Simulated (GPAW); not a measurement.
Entries from a set of simulations; values are calculated unless marked as measured.

```xyz
2
Lattice="0.000 2.389 2.389 2.389 0.000 2.389 2.389 2.389 0.000" Properties=species:S:1:pos:R:3 pbc="T T T" subject="Optical response of BAs" method="DFT, LDA, plane-wave PAW (GPAW data sets), scalar-relativistic, RPA, optical limit (and 2 further levels or steps)" program="GPAW 26.7.0" settings_of_one_run="response mesh 12×12×12, line width 0.15 eV, local field cutoff 50 eV, cutoff 500 eV, RPA kernel" cost="3 runs, 79 s in all on 1 thread of Intel Xeon at 2.50GHz (Skylake/Cascade Lake), shared host (the runs of this entry)" notes="Excitons and phonon-assisted transitions are missing; LDA gaps are as a rule too small, which pulls the onset down and ε∞ up. Distinct maxima of Im ε, read by a parabola through the highest points, lie at 5.50 eV (32), 6.51 eV (21) and 8.95 eV (5.3)." electronic_dielectric_constant_eps_infinity_mean_over_x_y_and_z_by_symmetry_where_fewer_were_run_rpa="9.70" main_peak_of_im_epsilon_first_axis="5.50 eV"
As    3.583    3.583    3.583
B     0.000    0.000    0.000
```

[Machine, clock and banner lines and Python warnings are left out of the logs.]

[Logs are printed without paths, hosts, clocks, repeated set-up lines and the standing remarks that a program may print on its own settings, such as how far it seeks lower states.]

[Hosts, paths, dates, database ids (printed as entryN), source tags and the programs' standing remarks are cut or masked in the printed files.]
